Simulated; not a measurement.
## Optical response of ZnS (Wurtzite-2H)

Aim: the dielectric function of ZnS (Wurtzite-2H), and the optical constants that follow from it. The cell comes from an older database entry, whose edges can differ from later determinations, mostly by under a per cent.

Calculated with an electronic-structure code; DFT, PBE, plane-wave PAW, default files, scalar-relativistic, independent-particle optical response without local fields.

The database entry behind the starting cell differs from later determinations by our own check (about 0.4 % short), so it need not match the best structure at ambient conditions.

### 1. The structure

The structure is hexagonal, space group P6_3mc (No. 186). The conventional cell has a = 3.811 Å, b = 3.811 Å, c = 6.234 Å, α = 90.00°, β = 90.00°, γ = 120.00°. Zn has 4 S at 2.31 to 2.40 Å nearest. Nearest to S lie 4 Zn at 2.31 to 2.40 Å. Farther neighbours and most contacts between anions are not listed.

### 2. Ground state and bands

First the ground state: is it a metal or has it a gap?

This step: DFT, PBE, plane-wave PAW, default files, scalar-relativistic, ground state.

input.yaml reads:

```yaml
crystal:
  lattice:
    - [3.811, 0.0, 0.0]
    - [-1.9055, 3.3004228138, 0.0]
    - [0.0, 0.0, 6.234]
  atoms:
    - { symbol: Zn, position: [0.6666666667, 0.3333333333, 0.5] }
    - { symbol: Zn, position: [0.3333333333, 0.6666666667, 0.0] }
    - { symbol: S, position: [0.6666666667, 0.3333333333, 0.885] }
    - { symbol: S, position: [0.3333333333, 0.6666666667, 0.385] }
kpoints:
  mp_grid: { grid: [7, 7, 4] }
  band_path:
    path:
      - [[0.0, 0.0, 0.0], [0.5, 0.0, 0.0], [0.33333333, 0.33333333, 0.0], [0.0, 0.0, 0.0], [0.0, 0.0, 0.5], [0.5, 0.0, 0.5], [0.33333333, 0.33333333, 0.5], [0.0, 0.0, 0.5]]
      - [[0.5, 0.0, 0.5], [0.5, 0.0, 0.0]]
      - [[0.33333333, 0.33333333, 0.0], [0.33333333, 0.33333333, 0.5]]
    npoints: 6
scf:
  occupations: { method: fermi_dirac, width: 0.05 }
  n_extra_bands: 8
hamiltonian:
  xc: pbe
  pseudopotentials: { kind: paw }
output:
  forces: true
  stress: true
  populations: true
  write_bands: true
  write_density: true
  write_potential: true
  elf: true
  volumetric_format: npy
```

Run with:

```console
> dft run input.yaml --threads 4 --pin off --max-ram 8192MiB --backend cpu --events-out ev --progress --plain --runs-dir out
```

Numbers of over 12 decimals in the logs are rounded to 6 here.

What it wrote:

```text
scf.n_extra_bands = 8 over 18 filled bands (N_el = 36.0): the run solves 26 bands
Engine: dft, aarch64-unknown-linux-gnu
Pseudopotentials: kind: paw
Pseudopotential: Zn, paw, valence charge 12, recommended cutoff 420 eV (normal), Zn.paw
Pseudopotential: S, paw, valence charge 6, recommended cutoff 420 eV (normal), S.paw
Functional definition: PBE
  parameter kappa = 0.804
  parameter beta = 0.066725
  exchange = pbe_x(kappa = kappa, mu = beta*pi^2/3)
  correlation = pbe_c(beta = beta)
Crystal: 4 atoms, lattice volume = 78.411 Å³
Basis set: ecut = 420 eV, 1521 PW (Γ), exchange–correlation on 54×54×90 points (8 copies of the dense FFT grid, shifted against one another)
Bands: 26, of which v1, the nominal top of the filled ones, is band 18 counted from 1 (17 counted from 0)
Symmetry: 12 space group operations
Space group: P63mc (ITA 186), of the structure as read, at distance tolerance 4.3e-5 Å
k-points: 24 of 196 (time reversal used)
Non-local potential: Zn, projectors of the file, l = 0: 2, l = 1: 2, l = 2: 3, l = 3: 1
Non-local potential: S, projectors of the file, l = 0: 2, l = 1: 2, l = 2: 2
PAW form: soft (Blöchl's): semilocal exchange-correlation on the pseudo side does not see the compensation charge
PAW one-centre angular grid: Zn, 590 points (default); XC on 64 Gauss nodes
PAW one-centre angular grid: S, 110 points (default); XC on 64 Gauss nodes
Initial density: superposition of atomic densities (neutral atoms: chi_scale 0, normalization atom), corrected by the library's trained network
Initial wavefunctions: pseudopotential atomic-orbital guess
Functional: x = pbe(κ = 0.804, μ = 0.219515), c = pbe(β = 0.066725)
SCF iter   1: F=—  HF=-8445.419545 eV  |F-HF|=—  |Δ(HF+E_count)|=         —  Δρ=4.69e-4  dr2=1.23e-4  ethr=1.77e-3  ⟨swp⟩=6.4  Hψ=3039  notcnv=0  defer=8
preconditioner: auto → Resta (q_TF=auto, 2.396 Å⁻¹)  ε∞=5.2  [insulator: Δε(μ)=2.243 eV  Ē_g=12.232 eV  σ=0.050 eV  W_gap=1.00  n_scr=22 (ndim 8)  ℏωp=25.2 eV  f_vac=0.040  D(μ)=0.00/eV (n_scr^D=0)  ε∞_Penn≈5.2]
SCF iter   2: F=—  HF=-8445.419692 eV  |F-HF|=—  |Δ(HF+E_count)|=   1.47e-4  Δρ=4.63e-4  dr2=1.38e-4  ethr=3.41e-7  ⟨swp⟩=2.6  Hψ=1351  notcnv=0  defer=21
SCF iter   3: F=—  HF=-8445.419733 eV  |F-HF|=—  |Δ(HF+E_count)|=   4.08e-5  Δρ=2.07e-4  dr2=3.23e-5  ethr=3.41e-7  ⟨swp⟩=2.8  Hψ=999  notcnv=0  defer=21
SCF iter   4: F=—  HF=-8445.419713 eV  |F-HF|=—  |Δ(HF+E_count)|=   2.04e-5  Δρ=8.95e-5  dr2=7.04e-6  ethr=8.97e-8  ⟨swp⟩=2.0  Hψ=991  notcnv=0  defer=21
SCF iter   5: F=—  HF=-8445.419711 eV  |F-HF|=—  |Δ(HF+E_count)|=   1.88e-6  Δρ=3.26e-5  dr2=7.58e-7  ethr=1.96e-8  ⟨swp⟩=2.0  Hψ=943  notcnv=0  defer=21
SCF iter   6: F=-8445.419711 eV  HF=-8445.419711 eV  |F-HF|=1.66e-8  |Δ(HF+E_count)|=   3.71e-7  Δρ=1.16e-5  dr2=8.38e-8  ethr=2.78e-10  ⟨swp⟩=9.9  Hψ=4480  notcnv=0
SCF 1 converged in 6 iterations: F = -8445.419711 eV  dr2 = 8.38e-8
  greatest PAW one-centre occupation: 0.984 electrons in one spin orbital (limit 2), on the Zn atom at site 0 (counted from 0), in its partial waves of l = 2
NSCF: frozen V_eff on 57 k-points
SCF converged after 6 iterations
Free energy (F): -8445.419711 eV
Harris-Foulkes:  -8445.419711 eV  (|F-HF|=1.66e-8)
Internal energy: -8445.419711 eV  (E = F + TS)
E sigma→0 (E₀):  -8445.419711 eV
Fermi energy:    7.018779 eV
--- Per-component energies (eV) ---
  E_band       = 12.314033
  E_kinetic    = 477.248320
  E_local      = -4081.379047  (includes V_loc(G=0)·N_el)
  E_nonlocal   = 1285.435441
  E_hartree    = 1707.476862
  E_xc         = -469.098615
  E_vxc        = -279.504245  (∫ρ·V_xc dr)
  E_paw        = -4856.938512  (= ΣΔE_a)
  E_vpaw       = -804.433699  (= ΣTr[D̂ρ^β])
  E_aug_tail   = -0.000743  (compensation charges beyond the density's cutoff)
  E_ewald      = -2508.163419
  E_smearing   = -0.000000  (= −TS)
  E_closure    = -0.000000  (closes the sum)
  Σ components = -8445.419711   (vs F -8445.419711, Δ=0.00e0)
--- Forces (eV/Å), atoms counted from 1 ---
  atom   1  Zn     0.00000000     0.00000000     0.31975606
  atom   2  Zn    -0.00000000    -0.00000000     0.31975606
  atom   3  S     -0.00000000     0.00000000    -0.31976492
  atom   4  S     -0.00000000    -0.00000000    -0.31976492
  max |Σ_I F_I| component: 1.77e-5 eV/Å
--- Stress (GPa, compression-positive) ---
        3.012245       0.000000       0.000000
        0.000000       3.012245       0.000000
        0.000000       0.000000       0.976012
  P = ⅓ Tr σ = 2.3335 GPa (23.335 kbar)
--- Band table (eV; the first three rows and the last of 24) ---
  k-point 0: bands = [... 14 lower, 5.0091, 5.8555, 5.8555, 5.8663, 8.1139, 8.8582, 12.1425, 12.1425, ... 4 higher]
  k-point 1: bands = [... 14 lower, 5.1244, 5.1244, 5.7219, 5.7219, 8.9907, 9.0230, 12.1082, 12.2298, ... 4 higher]
  k-point 2: bands = [... 14 lower, 5.4142, 5.4142, 5.4142, 5.4142, 9.3742, 9.3742, 12.5692, 12.5692, ... 4 higher]
  k-point 23: bands = [... 14 lower, 2.9511, 2.9511, 4.5752, 4.5752, 10.3725, 10.3725, 12.3300, 12.3300, ... 4 higher]
--- Löwdin populations: 4 sites ---
  site symbol       q [e]
     0     Zn     10.7166
     1     Zn     10.7166
     2      S      7.0875
     3      S      7.0875
  spilling = 0.010886 (of n_electrons = 36.000000)
```

Run time: 3.7 s. Hardware: 4 threads of Arm Neoverse V1, shared host; peak memory 0.37 GiB.

Numbers from this step:

* free energy: -8445.4197 eV
* Fermi energy: 7.019 eV
* gap by band count: 2.248 eV
* electrons: 36
* symmetry operations: 12
* pressure: 2.334 GPa
* gap on the k-mesh: 2.248 eV
* volume: 78.41 Å³
* gap on the path: 2.248 eV
* least direct gap on the path: 2.248 eV

There is a gap, 2.25 eV on the path, so no carriers' term is needed. The cell is left with a pressure of 2.3 GPa and forces up to 0.32 eV/Å, as it stands unrelaxed at this level.

The electronic bands at the labelled points (eV, zero at the Fermi level; v1 is the highest filled band, c1 the lowest empty one):

| point | v4 | v3 | v2 | v1 | c1 | c2 | c3 | c4 |
| --- | --- | --- | --- | --- | --- | --- | --- | --- |
| Γ | -2.01 | -1.16 | -1.16 | -1.15 | 1.09 | 1.84 | 5.12 | 5.12 |
| halfway | -3.40 | -2.77 | -1.69 | -1.66 | 2.79 | 2.89 | 4.79 | 5.37 |
| M | -4.31 | -3.40 | -2.71 | -2.13 | 2.46 | 3.11 | 4.02 | 5.96 |
| halfway | -4.43 | -3.80 | -2.89 | -2.77 | 3.63 | 3.68 | 4.05 | 5.93 |
| K | -5.02 | -3.36 | -3.36 | -3.36 | 3.31 | 4.76 | 4.76 | 6.73 |
| halfway | -3.88 | -3.18 | -2.08 | -1.83 | 3.27 | 3.80 | 4.53 | 4.85 |
| Γ | -2.01 | -1.16 | -1.16 | -1.15 | 1.09 | 1.84 | 5.12 | 5.12 |
| halfway | -1.89 | -1.89 | -1.30 | -1.30 | 1.97 | 2.00 | 5.09 | 5.21 |
| A | -1.60 | -1.60 | -1.60 | -1.60 | 2.35 | 2.35 | 5.55 | 5.55 |
| halfway | -2.81 | -2.81 | -2.26 | -2.26 | 3.14 | 3.14 | 4.59 | 4.59 |
| L | -2.81 | -2.81 | -2.68 | -2.68 | 2.46 | 2.46 | 3.98 | 3.98 |
| halfway | -3.63 | -3.63 | -2.49 | -2.49 | 3.07 | 3.07 | 4.63 | 4.63 |
| H | -4.26 | -4.26 | -2.41 | -2.41 | 3.38 | 3.38 | 5.32 | 5.32 |
| halfway | -2.84 | -2.84 | -2.63 | -2.63 | 3.61 | 3.61 | 4.63 | 4.63 |
| A | -1.60 | -1.60 | -1.60 | -1.60 | 2.35 | 2.35 | 5.55 | 5.55 |
| jump to L | -2.81 | -2.81 | -2.68 | -2.68 | 2.46 | 2.46 | 3.98 | 3.98 |
| halfway | -3.68 | -3.24 | -2.45 | -2.35 | 2.38 | 2.62 | 4.51 | 4.79 |
| M | -4.31 | -3.40 | -2.71 | -2.13 | 2.46 | 3.11 | 4.02 | 5.96 |
| jump to K | -5.02 | -3.36 | -3.36 | -3.36 | 3.31 | 4.76 | 4.76 | 6.73 |
| halfway | -4.80 | -3.65 | -2.88 | -2.88 | 3.91 | 4.08 | 4.08 | 6.26 |
| H | -4.26 | -4.26 | -2.41 | -2.41 | 3.38 | 3.38 | 5.32 | 5.32 |

Electrostatic potential energy in the ac plane at fractional y = 0.333, with atoms of Zn and S within 0.2 Å of it. With pseudopotentials it is smooth inside the atoms' cores, unlike the true potential.

Ten even steps from '0' (-33 eV) to '9' (10 eV), each cell a mean:
```
98889873000268
99999861021048
99999861021048
99999972000158
99999986322589
99999998777899
99999999888899
99999998666789
99999985322478
99999862000158
99999851000147
99999862000148
99889874211368
99889987545689
99999999888899
99999999999999
99999999999999
99999999999999
99999999999999
99999999999999
99889999888899
98889987545689
```
Atoms in or near the plane, at fractional coordinates: Zn at (0.67, 0.50), S at (0.67, 0.88).

ELF in the ac plane at fractional y = 0.333, with atoms of Zn and S within 0.2 Å of it. It is the smooth field of the valence electrons, not physical close to the nuclei.

Ten even steps from '_' (0.00) to '@' (0.86), each cell a mean:
```
==::..::--##@@@@%%**##@@@@%%
++::..::==%%@@@@++..--##@@@@
++::..::==%%@@%%--__..##@@@@
++::....==##@@@@##++**%%@@%%
==..__..--**%%@@@@@@@@@@@@##
::______..==**%%@@@@@@@@##++
..________::--++++++++++==::
__________....::::::::::::..
..................__........
::--==----::::..________....
--++****==::::__________..::
++######**--::..________..::
**%%%%%%##==::....____..::--
##%%%%%%##++--::::::::::::==
**######**++--..........::==
++******++--::............--
--======--::..____________..
..::::::....________________
............__............__
............::==++++++==--::
::......::--++##%%%%%%%%**==
--::....::++%%@@@@@@@@@@%%**
```
Atoms in or near the plane, at fractional coordinates: Zn at (0.67, 0.50), S at (0.67, 0.88).

### 3. Spectrum

The spectrum is a sum over vertical transitions between filled and empty bands at the fixed density, so many empty bands are needed.

This step: DFT, PBE, plane-wave PAW, default files, scalar-relativistic, independent-particle optical response without local fields.

input.yaml, the sections that differ from step 2:

```yaml
kpoints:
  mp_grid: { grid: [7, 7, 4] }
scf:
  occupations: { method: fixed }
output:
  optics:
    e_range: [0, 20]
    de: 0.05
    sigma: 0.1
    nscf_kmesh: { grid: [9, 9, 4] }
    bands: { spectra_wanted_up_to: 20 }
# crystal, hamiltonian: as in step 2
```

What it wrote:

```text
[...]
Crystal: 4 atoms, lattice volume = 78.411 Å³
Basis set: ecut = 420 eV, 1521 PW (Γ)
Bands: 22, of which v1, the nominal top of the filled ones, is band 18 counted from 1 (17 counted from 0)
Symmetry: 12 space group operations
[...]
k-points: 24 of 196 (time reversal used)
[...]
SCF iter   1: F=—  HF=-8445.419443 eV  |F-HF|=—  |Δ(HF+E_count)|=         —  Δρ=4.95e-4  dr2=1.60e-4  ethr=1.77e-3  ⟨swp⟩=5.1  Hψ=2267  notcnv=0  defer=48
[...]
SCF iter   9: F=-8445.419758 eV  HF=-8445.419758 eV  |F-HF|=1.46e-11  |Δ(HF+E_count)|=  1.27e-10  Δρ=1.11e-7  dr2=6.88e-12  ethr=1.00e-12  ⟨swp⟩=2.3  Hψ=2154  notcnv=0
SCF 1 converged in 9 iterations: F = -8445.419758 eV  dr2 = 6.88e-12
[...]
NSCF: frozen V_eff on 36 k-points
[...]
output.optics: what the bands over the 58 summed would add to eps1, eps2 and the energy-loss function is held between a lower and an upper bound (8 Lanczos steps). eps1, eps2 and their loss function (loss_summed_bands) are given on every row as the summed bands alone make them. Along an axis, on a row where the two bounds hold the loss function to about 1 % of the greater of itself and 0.5 % of |1/eps|, its cell (loss_completed) is given, with the completed eps1 and eps2 that it is formed of (a cell that is left empty reads nan in the table and null in the record). The two bounds hold it so along every axis on all 401 rows up to 20.000 eV. [rest of the remark cut]
SCF converged after 9 iterations
Free energy (F): -8445.419758 eV
[...]
Internal energy: -8445.419758 eV  (E = F + TS)
E sigma→0 (E₀):  -8445.419758 eV
Fermi energy:    5.866352 eV
[...]
--- Band table (eV; the first three rows and the last of 24) ---
  k-point 0: bands = [... 14 lower, 5.0091, 5.8555, 5.8555, 5.8664, 8.1138, 8.8582, 12.1425, 12.1425]
  k-point 1: bands = [... 14 lower, 5.1245, 5.1245, 5.7220, 5.7220, 8.9907, 9.0230, 12.1082, 12.2298]
  k-point 2: bands = [... 14 lower, 5.4142, 5.4142, 5.4142, 5.4142, 9.3741, 9.3741, 12.5692, 12.5692]
  k-point 23: bands = [... 14 lower, 2.9511, 2.9511, 4.5752, 4.5752, 10.3724, 10.3724, 12.3300, 12.3300]
```

Wall time 79 s (4 threads); peak memory 0.92 GiB; 5.2 min of CPU time.

Numbers from this step:

- electronic dielectric constant ε∞, mean over x, y and z (by symmetry where fewer were run): 6.247
- absorption onset, first axis (α over 10⁴ cm⁻¹, or the direct gap if that lies higher): 2.294 eV
- main peak of Im epsilon, first axis: 6.95 eV
- photocurrent from vertical transitions in a film 500 nm thick on a perfect mirror (two passes), AM1.5G, no front reflection, all carriers collected: 8.875 mA/cm²
- least direct gap on the mesh: 2.247 eV
- bands summed: 58
- spectra valid up to: 30.74 eV
- program's estimate of the k-sum error in Im epsilon: 0.06 %
- electrons in the f-sum: 17.67

The Im ε has structure finer than the step of the table below, so its rows give means over 0.5 eV, whole bins alone (the curve runs from 0 to 20 eV). Peaks (eV: height): E ∥ x or y 5.40: 12.2, 5.85: 12.3, 6.95: 12.8; E ∥ z 5.20: 11.8, 6.70: 12.9.

Table of Im ε by photon energy; means over each step:

| photon energy (eV) | E ∥ x or y | E ∥ z |
| --- | --- | --- |
| 1.5 | 0 | 0 |
| 2.0 | 0.0134 | 0.0193 |
| 2.5 | 0.578 | 0.696 |
| 3.0 | 0.977 | 1.18 |
| 3.5 | 1.27 | 1.53 |
| 4.0 | 3.10 | 2.07 |
| 4.5 | 4.70 | 5.73 |
| 5.0 | 7.91 | 11.2 |
| 5.5 | 11.1 | 11.5 |
| 6.0 | 10.3 | 7.14 |
| 6.5 | 9.21 | 9.58 |
| 7.0 | 11.3 | 10.9 |
| 7.5 | 7.91 | 6.62 |
| 8.0 | 6.19 | 6.06 |
| 8.5 | 5.88 | 5.58 |
| 9.0 | 3.79 | 3.70 |
| 9.5 | 3.23 | 3.00 |
| 10.0 | 3.30 | 3.38 |
| 10.5 | 2.90 | 2.98 |
| 11.0 | 1.93 | 1.97 |
| 11.5 | 1.55 | 1.59 |
| 12.0 | 1.44 | 1.47 |
| 12.5 | 1.14 | 1.09 |
| 13.0 | 1.07 | 1.05 |
| 13.5 | 0.922 | 0.978 |
| 14.0 | 0.750 | 0.887 |
| 14.5 | 0.738 | 0.749 |
| 15.0 | 0.644 | 0.743 |
| 15.5 | 0.533 | 0.613 |
| 16.0 | 0.464 | 0.475 |
| 16.5 | 0.456 | 0.436 |
| 17.0 | 0.453 | 0.441 |
| 17.5 | 0.414 | 0.373 |
| 18.0 | 0.393 | 0.346 |
| 18.5 | 0.387 | 0.366 |
| 19.0 | 0.411 | 0.443 |
| 19.5 | 0.413 | 0.456 |

Table of Re ε by photon energy:

| photon energy (eV) | E ∥ x or y | E ∥ z |
| --- | --- | --- |
| 0.0 | 6.23 | 6.28 |
| 0.5 | 6.27 | 6.32 |
| 1.0 | 6.40 | 6.46 |
| 1.5 | 6.65 | 6.72 |
| 2.0 | 7.11 | 7.22 |
| 2.5 | 7.79 | 7.94 |
| 3.0 | 8.06 | 8.14 |
| 3.5 | 8.86 | 8.72 |
| 4.0 | 10.3 | 10.0 |
| 4.5 | 10.7 | 14.1 |
| 5.0 | 10.8 | 8.97 |
| 5.5 | 5.61 | 4.27 |
| 6.0 | 1.75 | 1.34 |
| 6.5 | 4.32 | 6.63 |
| 7.0 | -0.606 | -2.19 |
| 7.5 | -2.28 | -2.19 |
| 8.0 | -1.68 | -0.553 |
| 8.5 | -2.17 | -2.22 |
| 9.0 | -2.89 | -2.80 |
| 9.5 | -1.81 | -1.49 |
| 10.0 | -1.44 | -1.02 |
| 10.5 | -2.15 | -2.03 |
| 11.0 | -2.02 | -1.90 |
| 11.5 | -1.40 | -1.29 |
| 12.0 | -1.24 | -1.27 |
| 12.5 | -1.13 | -1.04 |
| 13.0 | -0.791 | -0.682 |
| 13.5 | -0.858 | -0.678 |
| 14.0 | -0.559 | -0.551 |
| 14.5 | -0.458 | -0.425 |
| 15.0 | -0.397 | -0.345 |
| 15.5 | -0.302 | -0.347 |
| 16.0 | -0.149 | -0.199 |
| 16.5 | -0.0304 | -0.0749 |
| 17.0 | 0.0240 | 0.00408 |
| 17.5 | 0.0571 | 0.0707 |
| 18.0 | 0.152 | 0.191 |
| 18.5 | 0.201 | 0.277 |
| 19.0 | 0.253 | 0.294 |
| 19.5 | 0.205 | 0.238 |
| 20.0 | 0.227 | 0.214 |

The loss function −Im 1/ε at q → 0 by energy loss; read off at these points:

| energy loss (eV) | E ∥ x or y | E ∥ z |
| --- | --- | --- |
| 2.0 | 0 | 0 |
| 3.0 | 0.0148 | 0.0175 |
| 4.0 | 0.0298 | 0.0195 |
| 5.0 | 0.0442 | 0.0546 |
| 6.0 | 0.0913 | 0.146 |
| 7.0 | 0.0795 | 0.0829 |
| 8.0 | 0.150 | 0.163 |
| 9.0 | 0.168 | 0.174 |
| 10.0 | 0.250 | 0.258 |
| 11.0 | 0.248 | 0.263 |
| 12.0 | 0.398 | 0.390 |
| 13.0 | 0.604 | 0.673 |
| 14.0 | 0.857 | 0.809 |
| 15.0 | 1.12 | 1.11 |
| 16.0 | 1.98 | 1.87 |
| 17.0 | 2.21 | 2.17 |
| 17.6 | 2.44 | 2.61 |
| 18.0 | 2.20 | 2.22 |
| 19.0 | 1.77 | 1.58 |
| 19.8 | 2.21 | 1.98 |
| 20.0 | 2.10 | 2.08 |

The reflectivity at normal incidence has structure finer than the step of the table below, so its rows give means over 1 eV, whole bins alone (the curve runs from 0 to 20 eV). Peaks (eV: height): E ∥ x or y 5.9: 41.4, 7.1: 48.0, 8.9: 50.7, 11.1: 50.8, 13.6: 43.9; E ∥ z 5.8: 41.1, 7.0: 49.9, 8.9: 50.0, 10.8: 48.8.

Table of reflectivity at normal incidence by photon energy; means over each step:

| photon energy (eV) | E ∥ x or y (%) | E ∥ z (%) |
| --- | --- | --- |
| 1 | 18.8 | 19.0 |
| 2 | 20.9 | 21.2 |
| 3 | 23.3 | 23.6 |
| 4 | 28.2 | 28.3 |
| 5 | 35.1 | 38.6 |
| 6 | 36.7 | 33.8 |
| 7 | 43.0 | 44.9 |
| 8 | 43.0 | 40.5 |
| 9 | 46.8 | 45.2 |
| 10 | 40.5 | 37.5 |
| 11 | 48.9 | 47.3 |
| 12 | 44.1 | 43.3 |
| 13 | 41.0 | 38.1 |
| 14 | 38.8 | 35.2 |
| 15 | 34.7 | 31.5 |
| 16 | 28.7 | 30.7 |
| 17 | 19.7 | 21.0 |
| 18 | 14.4 | 13.4 |
| 19 | 10.5 | 8.73 |

Values under 1 per cm are given as 1. The absorption coefficient by photon energy:

| photon energy (eV) | E ∥ x or y (1/cm) | E ∥ z (1/cm) |
| --- | --- | --- |
| 0.000 | 1 | 1 |
| 0.500 | 1 | 1 |
| 1.000 | 1 | 1 |
| 1.500 | 1 | 1 |
| 2.000 | 1 | 1.64 |
| 2.500 | 28525 | 33688 |
| 3.000 | 52295 | 62965 |
| 3.500 | 74706 | 91093 |
| 4.000 | 2.2e5 | 1.3e5 |
| 4.500 | 3.0e5 | 2.8e5 |
| 5.000 | 5.7e5 | 8.2e5 |
| 5.500 | 1.0e6 | 1.1e6 |
| 6.000 | 1.3e6 | 9.9e5 |
| 6.500 | 1.1e6 | 1.1e6 |
| 7.000 | 1.8e6 | 1.9e6 |
| 7.500 | 1.8e6 | 1.6e6 |
| 8.000 | 1.6e6 | 1.5e6 |
| 8.500 | 1.8e6 | 1.7e6 |
| 9.000 | 1.8e6 | 1.7e6 |
| 9.500 | 1.6e6 | 1.5e6 |
| 10.000 | 1.6e6 | 1.6e6 |
| 10.500 | 1.8e6 | 1.8e6 |
| 11.000 | 1.7e6 | 1.7e6 |
| 11.500 | 1.5e6 | 1.5e6 |
| 12.000 | 1.5e6 | 1.5e6 |
| 12.500 | 1.5e6 | 1.4e6 |
| 13.000 | 1.4e6 | 1.3e6 |
| 13.500 | 1.4e6 | 1.3e6 |
| 14.000 | 1.2e6 | 1.3e6 |
| 14.500 | 1.2e6 | 1.2e6 |
| 15.000 | 1.2e6 | 1.2e6 |
| 15.500 | 1.1e6 | 1.1e6 |
| 16.000 | 9.1e5 | 9.5e5 |
| 16.500 | 8.3e5 | 8.5e5 |
| 17.000 | 8.0e5 | 8.2e5 |
| 17.500 | 7.5e5 | 7.0e5 |
| 18.000 | 6.7e5 | 5.8e5 |
| 18.500 | 6.4e5 | 5.6e5 |
| 19.000 | 6.5e5 | 6.6e5 |
| 19.500 | 7.2e5 | 7.3e5 |
| 20.000 | 5.6e5 | 6.3e5 |

From ε follow the optical constants at some laser and lamp lines:

| wavelength (nm) | n xy | k xy | R (%) xy | 1/α xy | n z | k z | R (%) z | 1/α z |
| --- | --- | --- | --- | --- | --- | --- | --- | --- |
| 1064 | 2.54 | 0.000 | 19.0 | over 1 mm | 2.55 | 0.000 | 19.1 | over 1 mm |
| 800 | 2.58 | 0.000 | 19.5 | over 1 mm | 2.60 | 0.000 | 19.7 | over 1 mm |
| 633 | 2.66 | 0.000 | 20.5 | over 1 mm | 2.68 | 0.000 | 20.8 | over 1 mm |
| 532 | 2.78 | 0.059 | 22.3 | 713 nm | 2.82 | 0.073 | 22.7 | 577 nm |
| 405 | 2.86 | 0.177 | 23.3 | 182 nm | 2.87 | 0.213 | 23.6 | 151 nm |
| 365 | 2.94 | 0.202 | 24.5 | 143 nm | 2.94 | 0.246 | 24.5 | 118 nm |
| 248 | 3.47 | 1.126 | 34.7 | 18 nm | 3.40 | 1.612 | 38.1 | 12 nm |

Rows near the edge hang on the gap, which this functional as a rule makes too small, and phonon-assisted absorption is left out.

Through 1 µm of it, D65 light comes out yellow (x = 0.536, y = 0.447; 37 % transmitted). A larger true gap would move the edge to shorter wavelengths and change the colour.

The f-sum over the summed bands holds 17.7 of the cell's 36 electrons outside the frozen cores, 4 of which lie in bands more than 12 eV below the Fermi level, whose transitions come at higher energies. Up to 20 eV the strength has a mean oscillator energy of 7.2 eV, close to the main peak.

[end of part 1 of 2]

[Logs are printed without paths, hosts, clocks, repeated set-up lines and the standing remarks that a program may print on its own settings, such as how far it seeks lower states.]

[Hosts, paths, dates, database ids (printed as entryN), source tags and the programs' standing remarks are cut or masked in the printed files.]
